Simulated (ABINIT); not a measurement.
# A GW chain in ABINIT: NaCl (Fm-3m), part 2 of 3

Wanted: ground state, empty states, screening and self-energy for NaCl (Fm-3m).

ABINIT 10.8.3; PBE and many-body steps on it, plane waves. Known limits of the many-body steps: not at the basis limit; coarse k mesh.

So far. Step 2 (Ground state): The gap is direct, at Γ.

The database entry behind the starting cell differs from later determinations by our own check (an axis about 0.4 % short against later determinations), so it need not match the best structure at ambient conditions.

### Step 3. Bands along the symmetry lines

Level of this step: DFT, PBE, plane waves, norm-conserving pseudopotentials (ABINIT).

The cheap functional maps the bands first; the places of the edges decide which points the dearer methods must see.

run.abi reads:

```
acell 3*1.0 Angstrom
rprim 
  0.000000000000 2.810000000000 2.810000000000
  2.810000000000 0.000000000000 2.810000000000
  2.810000000000 2.810000000000 0.000000000000
ntypat 2
znucl 11 17
natom 2
typat 1 2
xred 
  0.000000000000 0.000000000000 0.000000000000
  0.500000000000 0.500000000000 0.500000000000
pp_dirpath "pseudos"
pseudos "Na.upf, Cl.upf"
ecut 38
iscf -2
irdden 1
kptopt 0
nkpt 50
kpt 
  0.00000000 0.00000000 0.00000000
  0.06250000 0.00000000 0.06250000
  0.12500000 0.00000000 0.12500000
  0.18750000 0.00000000 0.18750000
  0.25000000 0.00000000 0.25000000
  0.31250000 0.00000000 0.31250000
  0.37500000 0.00000000 0.37500000
  0.43750000 0.00000000 0.43750000
  0.50000000 0.00000000 0.50000000
  0.51562500 0.03125000 0.51562500
  0.53125000 0.06250000 0.53125000
  0.54687500 0.09375000 0.54687500
  0.56250000 0.12500000 0.56250000
  0.57812500 0.15625000 0.57812500
  0.59375000 0.18750000 0.59375000
  0.60937500 0.21875000 0.60937500
  0.62500000 0.25000000 0.62500000
  0.37500000 0.37500000 0.75000000
  0.32812500 0.32812500 0.65625000
  0.28125000 0.28125000 0.56250000
  0.23437500 0.23437500 0.46875000
  0.18750000 0.18750000 0.37500000
  0.14062500 0.14062500 0.28125000
  0.09375000 0.09375000 0.18750000
  0.04687500 0.04687500 0.09375000
  0.00000000 0.00000000 0.00000000
  0.06250000 0.06250000 0.06250000
  0.12500000 0.12500000 0.12500000
  0.18750000 0.18750000 0.18750000
  0.25000000 0.25000000 0.25000000
  0.31250000 0.31250000 0.31250000
  0.37500000 0.37500000 0.37500000
  0.43750000 0.43750000 0.43750000
  0.50000000 0.50000000 0.50000000
  0.50000000 0.46875000 0.53125000
  0.50000000 0.43750000 0.56250000
  0.50000000 0.40625000 0.59375000
  0.50000000 0.37500000 0.62500000
  0.50000000 0.34375000 0.65625000
  0.50000000 0.31250000 0.68750000
  0.50000000 0.28125000 0.71875000
  0.50000000 0.25000000 0.75000000
  0.50000000 0.21875000 0.71875000
  0.50000000 0.18750000 0.68750000
  0.50000000 0.15625000 0.65625000
  0.50000000 0.12500000 0.62500000
  0.50000000 0.09375000 0.59375000
  0.50000000 0.06250000 0.56250000
  0.50000000 0.03125000 0.53125000
  0.50000000 0.00000000 0.50000000
istwfk *1
nband 15
nbdbuf 2
tolwfr 1e-08
nstep 40
prtwf 0
prtvol 0
indata_prefix "in"
outdata_prefix "out"
tmpdata_prefix "tmp"
```

Launch:

```console
OMP_NUM_THREADS=1 mpirun -n 8 abinit run.abi > log
```

Numbers of over 12 decimals in the logs are rounded to 6 here.

Log:

```text
.Version 10.8.3 of ABINIT. v10.8.2 released Aug 2026.

 Symmetries : space group Fm -3 m (#225); Bravais cF (face-center cubic)
[... echo of the input left out ...]
== DATASET  1 ==================================================================
-   mpi_nproc: 8, omp_nthreads: 1 (-1 if OMP is not activated)

--- !DatasetInfo
iteration_state: {dtset: 1, }
dimensions: {natom: 2, nkpt: 50, mband: 15, nsppol: 1, nspinor: 1, nspden: 1, mpw: 3383, }
cutoff_energies: {ecut:  38.0, pawecutdg:  -1.0, }
electrons: {nelect:   1.60000000E+01, charge:   0.00000000E+00, occopt:   1.00000000E+00, tsmear:   1.00000000E-02, }

 Real(R)+Recip(G) space primitive vectors, cartesian coordinates (Bohr,Bohr^-1):
 R(1)=  0.0000000  5.3101304  5.3101304  G(1)= -0.0941596  0.0941596  0.0941596
 R(2)=  5.3101304  0.0000000  5.3101304  G(2)=  0.0941596 -0.0941596  0.0941596
 R(3)=  5.3101304  5.3101304  0.0000000  G(3)=  0.0941596  0.0941596 -0.0941596
 Unit cell volume ucvol=  2.9946465E+02 bohr^3
 Angles (23,13,12)=  6.00000000E+01  6.00000000E+01  6.00000000E+01 degrees

 getcut: wavevector=  0.0000  0.0000  0.0000  ngfft=  45  45  45
         ecut(hartree)=     38.000   => boxcut(ratio)=   2.11142

--- Pseudopotential description ------------------------------------------------
- Na Generated using ONCVPSP code by D. R. Hamann
- 11.00000   9.00000  171031                  znucl, zion, pspdat
12 -101130 1 -1 1992                          pspcod,pspxc,lmax,lloc,mmax
     nproj     2     2     0
  pspatm : epsatm=    9.36084378
         --- l  ekb(1:nproj) -->
             0    2.667291   -0.676599
             1   -6.743718   -2.407365
 pspatm: atomic psp has been read  and splines computed

- Cl Generated using ONCVPSP code by D. R. Hamann
- 17.00000   7.00000  171031                  znucl, zion, pspdat
12 -101130 2 -1 1028                          pspcod,pspxc,lmax,lloc,mmax
     nproj     2     2     2
  pspatm : epsatm=    9.12776517
         --- l  ekb(1:nproj) -->
             0    8.139296    0.698720
[...]
pspatm: atomic psp has been read  and splines computed

--------------------------------------------------------------------------------

================================================================================
 prteigrs : about to open file out_EIG
 Non-SCF case, kpt    1 (  0.00000  0.00000  0.00000), residuals and eigenvalues=
  2.58E-09  1.15E-09  3.77E-09  7.43E-09  2.51E-09  1.33E-09  6.31E-09  9.73E-09
  3.49E-09  2.08E-09  2.26E-09  7.12E-09  3.05E-09  6.99E-09  7.82E-09
 -1.8170E+00 -7.8519E-01 -7.8519E-01 -7.8519E-01 -4.8579E-01 -1.9794E-02
 -1.9794E-02 -1.9794E-02  1.6946E-01  3.8673E-01  3.8673E-01  3.8673E-01
[...]
Non-SCF case, kpt    2 (  0.06250  0.00000  0.06250), residuals and eigenvalues=
  3.04E-09  4.70E-09  1.48E-09  3.14E-09  3.80E-09  7.14E-09  3.57E-09  5.97E-09
[...]
8.37E-09  7.83E-09  2.01E-09  2.43E-09  5.74E-09  3.45E-09  1.93E-09  3.70E-09
  9.69E-09  1.43E-09  7.80E-09  7.66E-09  8.39E-09  2.32E-09  3.73E-06
[...]
Non-SCF case, kpt   49 (  0.50000  0.03125  0.53125), residuals and eigenvalues=
[...]
Non-SCF case, kpt   50 (  0.50000  0.00000  0.50000), residuals and eigenvalues=
[...]
-1.8170E+00 -7.8596E-01 -7.8550E-01 -7.8550E-01 -4.7135E-01 -8.1725E-02
 -4.2038E-02 -4.2038E-02  2.5761E-01  2.7614E-01  3.9902E-01  5.2701E-01
[...]
--- !ResultsGS
iteration_state: {dtset: 1, }
comment   : Summary of ground state results
lattice_vectors:
- [  0.0000000,   5.3101304,   5.3101304, ]
- [  5.3101304,   0.0000000,   5.3101304, ]
- [  5.3101304,   5.3101304,   0.0000000, ]
lattice_lengths: [   7.50966,    7.50966,    7.50966, ]
lattice_angles: [ 60.000,  60.000,  60.000, ] # degrees, (23, 13, 12)
lattice_volume:   2.9946465E+02
convergence: {deltae:  0.000E+00, res2:  0.000E+00, residm:  9.952E-09, diffor:  0.000E+00, }
etotal    :  -6.22461254E+01
entropy   :   0.00000000E+00
fermie    :  -1.97941144E-02
cartesian_stress_tensor: null
pressure_GPa: null
xred      :
- [  0.0000E+00,   0.0000E+00,   0.0000E+00, Na]
- [  5.0000E-01,   5.0000E-01,   5.0000E-01, Cl]
cartesian_forces: null
force_length_stats: {min: null, max: null, mean: null, }

 Integrated electronic density in atomic spheres:
 ------------------------------------------------
 Atom  Sphere_radius  Integrated_density
[...]
================================================================================

 ----iterations are completed or convergence reached----

 Mean square residual over all n,k,spin=   45.837E-10; max=  99.517E-10
 reduced coordinates (array xred) for    2 atoms
       0.000000000000      0.000000000000      0.000000000000
       0.500000000000      0.500000000000      0.500000000000

 cartesian coordinates (angstrom) at end:
    1      0.000000     0.000000     0.000000
    2      2.810000     2.810000     2.810000
 length scales=  1.889726125908  1.889726125908  1.889726125908 bohr
              =  1.000000000000  1.000000000000  1.000000000000 angstroms
 prteigrs : about to open file out_EIG
 Eigenvalues (hartree) for nkpt=  50  k points:
 kpt#   1, nband= 15, wtk=  1.00000, kpt=  0.0000  0.0000  0.0000 (reduced coord)
[...]
kpt#   2, nband= 15, wtk=  1.00000, kpt=  0.0625  0.0000  0.0625 (reduced coord)
[...]
kpt#   3, nband= 15, wtk=  1.00000, kpt=  0.1250  0.0000  0.1250 (reduced coord)
[...]
kpt#  49, nband= 15, wtk=  1.00000, kpt=  0.5000  0.0313  0.5313 (reduced coord)
  -1.81699   -0.78595   -0.78551   -0.78551   -0.47133   -0.08141   -0.04252   -0.04227
   0.25891    0.27732    0.39778    0.51051    0.52752    0.54647    0.59143
 kpt#  50, nband= 15, wtk=  1.00000, kpt=  0.5000  0.0000  0.5000 (reduced coord)
  -1.81699   -0.78596   -0.78550   -0.78550   -0.47135   -0.08172   -0.04204   -0.04204
   0.25761    0.27614    0.39902    0.52701    0.52701    0.53315    0.59152

== END DATASET(S) ==============================================================
================================================================================

 -outvars: echo values of variables after computation  --------
            nband          15
             nkpt          50
          spgroup         225
 [... the other variables as echoed above ...]

 Calculation completed.
```

It took 7.7 s on 8 MPI ranks of Arm Neoverse V2, shared host; peak memory 0.53 GiB.

This step gave:

* gap: 5.150 eV
* k of the valence top: 0, 0, 0
* k of the conduction bottom: 0, 0, 0
* least direct gap: 5.150 eV

The gap is 5.150 eV, as in the run before at this level.

Electronic bands along the path, in eV, zero at the top of the highest filled band; v1 is the highest filled band, c1 the lowest empty one:

| point | v4 | v3 | v2 | v1 | c1 | c2 | c3 | c4 |
| --- | --- | --- | --- | --- | --- | --- | --- | --- |
| Γ | -12.68 | 0.00 | 0.00 | 0.00 | 5.15 | 11.06 | 11.06 | 11.06 |
| halfway | -12.47 | -1.08 | -0.32 | -0.32 | 7.13 | 9.10 | 10.83 | 12.41 |
| X | -12.29 | -1.69 | -0.61 | -0.61 | 7.55 | 8.05 | 11.40 | 14.88 |
| halfway | -12.28 | -1.62 | -0.77 | -0.58 | 7.79 | 8.33 | 11.15 | 13.72 |
| U | -12.28 | -1.43 | -1.13 | -0.50 | 8.24 | 9.04 | 10.59 | 12.74 |
| jump to K | -12.28 | -1.43 | -1.13 | -0.50 | 8.24 | 9.04 | 10.59 | 12.74 |
| halfway | -12.45 | -1.24 | -0.48 | -0.16 | 7.32 | 9.68 | 10.76 | 11.84 |
| Γ | -12.68 | 0.00 | 0.00 | 0.00 | 5.15 | 11.06 | 11.06 | 11.06 |
| halfway | -12.51 | -1.11 | -0.14 | -0.14 | 6.62 | 10.01 | 11.34 | 11.34 |
| L | -12.34 | -1.95 | -0.27 | -0.27 | 7.28 | 10.72 | 10.92 | 10.92 |
| halfway | -12.30 | -1.67 | -0.77 | -0.42 | 8.34 | 9.55 | 10.28 | 11.69 |
| W | -12.27 | -1.20 | -1.20 | -0.76 | 8.84 | 9.71 | 9.71 | 11.37 |
| halfway | -12.28 | -1.55 | -0.80 | -0.69 | 8.07 | 8.54 | 10.89 | 12.75 |
| X | -12.29 | -1.69 | -0.61 | -0.61 | 7.55 | 8.05 | 11.40 | 14.88 |

The electronic bands as a text plot (rows in eV, shown from -8.0 to 11.1 only):

```
   10.8 |++   +++++    ++++     +    ++++++    +++++++       ++
   10.0 |  +++             ++++++++++      +++++    +++++++++
    9.2 |     ++         +++                          +++++++
    8.4 |       ++++++++++++++++                      +     +++++
    7.6 |       +++++++++       +              +++++++        +++
    6.8 |    +++                 ++         +++
    6.0 |  ++                      ++    +++
    5.2 |++                          ++++
    4.4 |
    3.6 |
    2.8 |
    2.0 |
    1.2 |
    0.4 |*                           ****
   -0.4 | ****************************  *************************
   -1.2 |     *****     ***********         ***        ********
   -2.0 |          *****                       ********        **
   -2.8 |
   -3.6 |
   -4.4 |
   -5.2 |
   -6.0 |
   -6.8 |
   -7.6 |
         Γ           X  U|K            Γ         L        W     X
```

### Step 4. Empty states on the mesh, 4×4×4 mesh, 88 bands

The sums over transitions need many empty states on a uniform mesh; this step solves for them.

run.abi reads:

```
acell 3*1.0 Angstrom
rprim 
  0.000000000000 2.810000000000 2.810000000000
  2.810000000000 0.000000000000 2.810000000000
  2.810000000000 2.810000000000 0.000000000000
ntypat 2
znucl 11 17
natom 2
typat 1 2
xred 
  0.000000000000 0.000000000000 0.000000000000
  0.500000000000 0.500000000000 0.500000000000
pp_dirpath "pseudos"
pseudos "Na.upf, Cl.upf"
ecut 38
ngkpt 4 4 4
nshiftk 1
shiftk 0 0 0
kptopt 1
chksymbreak 0
iscf -2
irdden 1
istwfk *1
nband 88
nbdbuf 8
tolwfr 1e-09
nstep 60
prtvol 0
indata_prefix "in"
outdata_prefix "out"
tmpdata_prefix "tmp"
```

Log:

```text
.Version 10.8.3 of ABINIT. v10.8.2 released Aug 2026.

 Symmetries : space group Fm -3 m (#225); Bravais cF (face-center cubic)
[... echo of the input left out ...]
== DATASET  1 ==================================================================
-   mpi_nproc: 8, omp_nthreads: 1 (-1 if OMP is not activated)

--- !DatasetInfo
iteration_state: {dtset: 1, }
dimensions: {natom: 2, nkpt: 8, mband: 88, nsppol: 1, nspinor: 1, nspden: 1, mpw: 3383, }
cutoff_energies: {ecut:  38.0, pawecutdg:  -1.0, }
electrons: {nelect:   1.60000000E+01, charge:   0.00000000E+00, occopt:   1.00000000E+00, tsmear:   1.00000000E-02, }

 Real(R)+Recip(G) space primitive vectors, cartesian coordinates (Bohr,Bohr^-1):
 R(1)=  0.0000000  5.3101304  5.3101304  G(1)= -0.0941596  0.0941596  0.0941596
 R(2)=  5.3101304  0.0000000  5.3101304  G(2)=  0.0941596 -0.0941596  0.0941596
 R(3)=  5.3101304  5.3101304  0.0000000  G(3)=  0.0941596  0.0941596 -0.0941596
 Unit cell volume ucvol=  2.9946465E+02 bohr^3
 Angles (23,13,12)=  6.00000000E+01  6.00000000E+01  6.00000000E+01 degrees

 getcut: wavevector=  0.0000  0.0000  0.0000  ngfft=  45  45  45
         ecut(hartree)=     38.000   => boxcut(ratio)=   2.11142

--- Pseudopotential description ------------------------------------------------
- Na Generated using ONCVPSP code by D. R. Hamann
- 11.00000   9.00000  171031                  znucl, zion, pspdat
12 -101130 1 -1 1992                          pspcod,pspxc,lmax,lloc,mmax
     nproj     2     2     0
  pspatm : epsatm=    9.36084378
         --- l  ekb(1:nproj) -->
             0    2.667291   -0.676599
             1   -6.743718   -2.407365
 pspatm: atomic psp has been read  and splines computed

- Cl Generated using ONCVPSP code by D. R. Hamann
- 17.00000   7.00000  171031                  znucl, zion, pspdat
12 -101130 2 -1 1028                          pspcod,pspxc,lmax,lloc,mmax
     nproj     2     2     2
  pspatm : epsatm=    9.12776517
         --- l  ekb(1:nproj) -->
             0    8.139296    0.698720
[...]
pspatm: atomic psp has been read  and splines computed

--------------------------------------------------------------------------------

================================================================================
 prteigrs : about to open file out_EIG
 Non-SCF case, kpt    1 (  0.00000  0.00000  0.00000), residuals and eigenvalues=
  7.15E-10  8.43E-11  5.80E-11  6.45E-10  5.87E-10  2.33E-10  3.47E-10  5.27E-10
  2.91E-10  8.32E-11  1.52E-10  2.35E-10  1.44E-10  2.59E-10  1.00E-10  8.74E-11
  2.29E-10  4.53E-10  2.97E-10  2.08E-10  2.72E-10  8.03E-10  2.17E-10  2.85E-10
[...]
-1.8170E+00 -7.8519E-01 -7.8519E-01 -7.8519E-01 -4.8579E-01 -1.9794E-02
 -1.9794E-02 -1.9794E-02  1.6946E-01  3.8673E-01  3.8673E-01  3.8673E-01
  4.6359E-01  4.6359E-01  5.2942E-01  6.1328E-01  6.1328E-01  6.1328E-01
[...]
2.8043E+00  2.8868E+00  2.9084E+00  2.9084E+00  2.9084E+00  2.9187E+00
  2.9187E+00  2.9187E+00  3.0248E+00  3.0248E+00  3.0248E+00  3.0458E+00
  3.1090E+00  3.1090E+00  3.1826E+00  3.1859E+00
 prteigrs : prtvol=0 or 1, do not print more k-points.

--- !ResultsGS
iteration_state: {dtset: 1, }
comment   : Summary of ground state results
lattice_vectors:
- [  0.0000000,   5.3101304,   5.3101304, ]
- [  5.3101304,   0.0000000,   5.3101304, ]
- [  5.3101304,   5.3101304,   0.0000000, ]
lattice_lengths: [   7.50966,    7.50966,    7.50966, ]
lattice_angles: [ 60.000,  60.000,  60.000, ] # degrees, (23, 13, 12)
lattice_volume:   2.9946465E+02
convergence: {deltae:  0.000E+00, res2:  0.000E+00, residm:  9.945E-10, diffor:  0.000E+00, }
etotal    :  -6.22461254E+01
entropy   :   0.00000000E+00
fermie    :  -1.97941144E-02
cartesian_stress_tensor: null
pressure_GPa: null
xred      :
- [  0.0000E+00,   0.0000E+00,   0.0000E+00, Na]
- [  5.0000E-01,   5.0000E-01,   5.0000E-01, Cl]
cartesian_forces: null
force_length_stats: {min: null, max: null, mean: null, }

 Integrated electronic density in atomic spheres:
 ------------------------------------------------
 Atom  Sphere_radius  Integrated_density
[...]
================================================================================

 ----iterations are completed or convergence reached----

 Mean square residual over all n,k,spin=   38.426E-11; max=  99.454E-11
 reduced coordinates (array xred) for    2 atoms
       0.000000000000      0.000000000000      0.000000000000
       0.500000000000      0.500000000000      0.500000000000

 cartesian coordinates (angstrom) at end:
    1      0.000000     0.000000     0.000000
    2      2.810000     2.810000     2.810000
 length scales=  1.889726125908  1.889726125908  1.889726125908 bohr
              =  1.000000000000  1.000000000000  1.000000000000 angstroms
 prteigrs : about to open file out_EIG
 Eigenvalues (hartree) for nkpt=   8  k points:
 kpt#   1, nband= 88, wtk=  0.01563, kpt=  0.0000  0.0000  0.0000 (reduced coord)
[...]
2.80427    2.88683    2.90839    2.90839    2.90839    2.91871    2.91871    2.91871
   3.02479    3.02479    3.02479    3.04581    3.10904    3.10905    3.18257    3.18592
 prteigrs : prtvol=0 or 1, do not print more k-points.

== END DATASET(S) ==============================================================
================================================================================

 -outvars: echo values of variables after computation  --------
            nband          88
             nkpt           8
          spgroup         225
 [... the other variables as echoed above ...]

 Calculation completed.
```

It took 8.3 s on 8 MPI ranks; peak memory 0.55 GiB; 65 s of CPU time.

Numbers from this step:

- gap: 5.150 eV
- k of the valence top: 0, 0, 0
- k of the conduction bottom: 0, 0, 0
- least direct gap: 5.150 eV
- k points computed: 8
- lowest point of the top converged band, above the valence top: 76.1511 eV

On this mesh the gap is 5.150 eV.

### Step 5. Screening, 4×4×4 mesh, 80 bands, screening to 136.1 eV

The RPA dielectric matrix is built and inverted for each q.

This step: RPA screening on PBE, plane waves, norm-conserving pseudopotentials.

run.abi, as its differences from that of step 4:

```diff
@@ -20,10 +20,11 @@
 chksymbreak 0
-iscf -2
-irdden 1
 istwfk *1
-nband 88
-nbdbuf 8
-tolwfr 1e-09
-nstep 60
-prtvol 0
+occopt 1
+irdwfk 1
+optdriver 3
+nband 80
+ecuteps 5
+inclvkb 2
+awtr 1
+symchi 1
 indata_prefix "in"
```

Log:

```text
.Version 10.8.3 of ABINIT. v10.8.2 released Aug 2026.

 Symmetries : space group Fm -3 m (#225); Bravais cF (face-center cubic)
[... echo of the input left out ...]
== DATASET  1 ==================================================================
-   mpi_nproc: 8, omp_nthreads: 1 (-1 if OMP is not activated)

--- !DatasetInfo
iteration_state: {dtset: 1, }
dimensions: {natom: 2, nkpt: 8, mband: 80, nsppol: 1, nspinor: 1, nspden: 1, mpw: 3383, }
cutoff_energies: {ecut:  38.0, pawecutdg:  -1.0, }
electrons: {nelect:   1.60000000E+01, charge:   0.00000000E+00, occopt:   1.00000000E+00, tsmear:   1.00000000E-02, }

 SCREENING: Calculation of the susceptibility and dielectric matrices

 Based on a program developped by R.W. Godby, V. Olevano, G. Onida, and L. Reining.
 Incorporated in ABINIT by V. Olevano, G.-M. Rignanese, and M. Torrent.
.Using double precision arithmetic ; gwpc =  8

[... cell and pseudopotentials left out ...]
--------------------------------------------------------------------------------

 ==== K-mesh for the wavefunctions ====
 Number of points in the irreducible wedge :     8
[... list of points left out ...]
 Together with 48 symmetry operations and time-reversal symmetry
 yields    64 points in the full Brillouin Zone.

 ==== Q-mesh for the screening function ====
 Number of points in the irreducible wedge :     8
[... list of points left out ...]
 Together with 48 symmetry operations and time-reversal symmetry
 yields    64 points in the full Brillouin Zone.

 setmesh: FFT mesh size selected  =    30x   30x   30
          total number of points  =        27000

 vcoul_init : cutoff-mode = AUXILIARY_FUNCTION
 q-points for optical limit:   1
     1)      0.000010    0.000020    0.000030

- screening: taking advantage of time-reversal symmetry
- Maximum band index for partially occupied states nbvw = 8
- Remaining bands to be divided among processors   nbcw = 72
- Number of bands treated by each node ~9

 Number of electrons calculated from density =   16.0000; Expected =   16.0000
 average of density, n =  0.053429
 r_s =    1.6471
 omega_plasma =   22.2968 [eV]

 calculating chi0 at frequencies [eV] :
  1    0.000000E+00    0.000000E+00
  2    0.000000E+00    2.229681E+01

--------------------------------------------------------------------------------
  q-point number  1        q = ( 0.000000, 0.000000, 0.000000) [r.l.u.]
--------------------------------------------------------------------------------
[... chi0 elements left out ...]
 For q-point:  0.000010 0.000020 0.000030
  dielectric constant =   2.3808
  dielectric constant without local fields =   2.7950

  Average fulfillment of the sum rule on Im[epsilon] for q-point    1 :     56.09  [%]
[... wings left out ...]
  q-point number  2        q = ( 0.250000, 0.000000, 0.000000) [r.l.u.]
--------------------------------------------------------------------------------
[... chi0 elements left out ...]
  Average fulfillment of the sum rule on Im[epsilon] for q-point    2 :     65.42  [%]

 [... 6 further q-points ...]
```

Run time: 7.4 s. Hardware: 8 MPI ranks; peak memory 1.2 GiB; 58 s of CPU time.

Numbers from this step:

- ε∞ with local fields, on this mesh, along the program's q direction: 2.381
- the same without local fields: 2.795
- plasma frequency: 22.30 eV
- plane waves in the screening matrix: 169

Local fields lower ε∞ by 15 %. On a Γ-centred mesh this coarse the value itself is usually too large, while a short band sum pulls it down.

(Part 2 of 3 ends here.)

[Paths, hosts, dates, memory and timing lines, banners, echoed tables and standing remarks are left out of the program output.]

[Logs are printed without paths, hosts, clocks, repeated set-up lines and the standing remarks that a program may print on its own settings, such as how far it seeks lower states.]

[Runs of the session that timed out or met a known fault of the program may be left out.]

[Hosts, paths, dates, database ids (printed as entryN), source tags and the programs' standing remarks are cut or masked in the printed files.]

[G0W0 gaps are taken among the corrected bands and points alone; a level outside them can change the order at an edge.]

[Where the unnamed code stands beside ABINIT at settings called matched, ABINIT's density can come from a denser mesh and the files from another edition; pairs whose starting gaps differed by over 0.03 eV were left out, so agreement reads better than it is.]
